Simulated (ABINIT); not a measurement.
Related calculations, starting from SiC (Moissanite).

```
Si C
1.0
     3.08100    0.00000    0.00000
    -1.54050    2.66822    0.00000
     0.00000    0.00000   15.12480
Si C
6 6
Direct
  0.00000 0.00000 0.00000
  0.00000 0.00000 0.50000
  0.33333 0.66667 0.16640
  0.66667 0.33333 0.66640
  0.66667 0.33333 0.33290
  0.33333 0.66667 0.83290
  0.33333 0.66667 0.04120
  0.66667 0.33333 0.54120
  0.66667 0.33333 0.20800
  0.33333 0.66667 0.70800
  0.00000 0.00000 0.37460
  0.00000 0.00000 0.87460
```

The cell and positions come from the Crystallography Open Database and are kept as given unless a step says otherwise.

G0W0 on PBE (3×3×1 mesh, Godby-Needs plasmon pole), bands and screening cutoff raised together. Program: ABINIT 10.8.3.

| run | 1000 / bands | G0W0 gap (eV) |
| --- | --- | --- |
| 635 bands, screening to 375.5 eV | 1.575 | 3.606 |
| 308 bands, screening to 225.3 eV | 3.247 | 3.516 |
| 208 bands, screening to 169 eV | 4.808 | 3.461 |
| 145 bands, screening to 127.6 eV | 6.897 | 3.421 |
| 100 bands, screening to 93.9 eV | 10 | 3.402 |

**Question.** Fit the values against 1000 / bands by a straight line and predict the withheld run, 445 bands, screening to 292.8 eV (1000 / bands = 2.247). How good is the prediction?

Least squares: the means are x = 5.305 and y = 3.481 eV; Σ(x − x̄)(y − ȳ) = -0.9948 and Σ(x − x̄)² = 42.97, so the slope is -0.02315.

G0W0: 3.604 −0.0231 x eV, with an r.m.s. residual of 0.029 eV. It predicts 3.552 eV; the run gave 3.565 eV, a miss of +0.013 eV, 6 % of the range of the series. The prediction is good.

With all rows in place the slope between neighbours lies between -0.06098 and -0.006122, so the series is no line and its intercept is not to be trusted; the two rows nearest to it give 3.702 eV.

Limits: not at the basis limit; coarse k mesh.

Measured cost of this study's runs, whether or not they are used above (ABINIT, PBE, SiC, 12 atoms, cutoff 37 Ha), on shared hosts:

| run | k-mesh | bands | screening cutoff | frequencies | hardware | wall time |
| --- | --- | --- | --- | --- | --- | --- |
| SCF | 6×6×2 | – | – | – | 4 MPI ranks of Arm Neoverse V1 | 53 s |
| states at fixed density | 3×3×1 | 697 | – | – | 3 MPI ranks of Arm Neoverse V1 | 11 min |
| screening | 3×3×1 | 100 | 3.5 Ha | plasmon pole | 4 MPI ranks of Arm Neoverse V1 | 25 s |
| G0W0 self-energy | 3×3×1 | 100 | 3.5 Ha | plasmon pole | 4 MPI ranks of Arm Neoverse V1 | 8.8 s |
| screening | 3×3×1 | 145 | 4.7 Ha | plasmon pole | 4 MPI ranks of Arm Neoverse V1 | 40 s |
| G0W0 self-energy | 3×3×1 | 145 | 4.7 Ha | plasmon pole | 4 MPI ranks of Arm Neoverse V1 | 15 s |
| screening | 3×3×1 | 208 | 6.2 Ha | plasmon pole | 4 MPI ranks of Arm Neoverse V1 | 66 s |
| G0W0 self-energy | 3×3×1 | 208 | 6.2 Ha | plasmon pole | 4 MPI ranks of Arm Neoverse V1 | 39 s |
| screening | 3×3×1 | 308 | 8.3 Ha | plasmon pole | 4 MPI ranks of Arm Neoverse V1 | 2.3 min |
| G0W0 self-energy | 3×3×1 | 308 | 8.3 Ha | plasmon pole | 4 MPI ranks of Arm Neoverse V1 | 2 min |
| screening | 3×3×1 | 445 | 10.8 Ha | plasmon pole | 4 MPI ranks of Arm Neoverse V1 | 5.1 min |
| G0W0 self-energy | 3×3×1 | 445 | 10.8 Ha | plasmon pole | 4 MPI ranks of Arm Neoverse V1 | 6.3 min |
| screening | 3×3×1 | 635 | 13.8 Ha | plasmon pole | 4 MPI ranks of Arm Neoverse V1 | 12 min |
| G0W0 self-energy | 3×3×1 | 635 | 13.8 Ha | plasmon pole | 4 MPI ranks of Arm Neoverse V1 | 18 min |

Each time is that of one step. Some steps read the files of earlier runs, which need not all be listed here.

[Paths, hosts, dates, memory and timing lines, banners, echoed tables and standing remarks are left out of the program output.]

[Logs are printed without paths, hosts, clocks, repeated set-up lines and the standing remarks that a program may print on its own settings, such as how far it seeks lower states.]

[Runs of the session that timed out or met a known fault of the program may be left out.]

[Hosts, paths, dates, database ids (printed as entryN), source tags and the programs' standing remarks are cut or masked in the printed files.]

[G0W0 gaps are taken among the corrected bands and points alone; a level outside them can change the order at an edge.]

[Where the unnamed code stands beside ABINIT at settings called matched, ABINIT's density can come from a denser mesh and the files from another edition; pairs whose starting gaps differed by over 0.03 eV were left out, so agreement reads better than it is.]
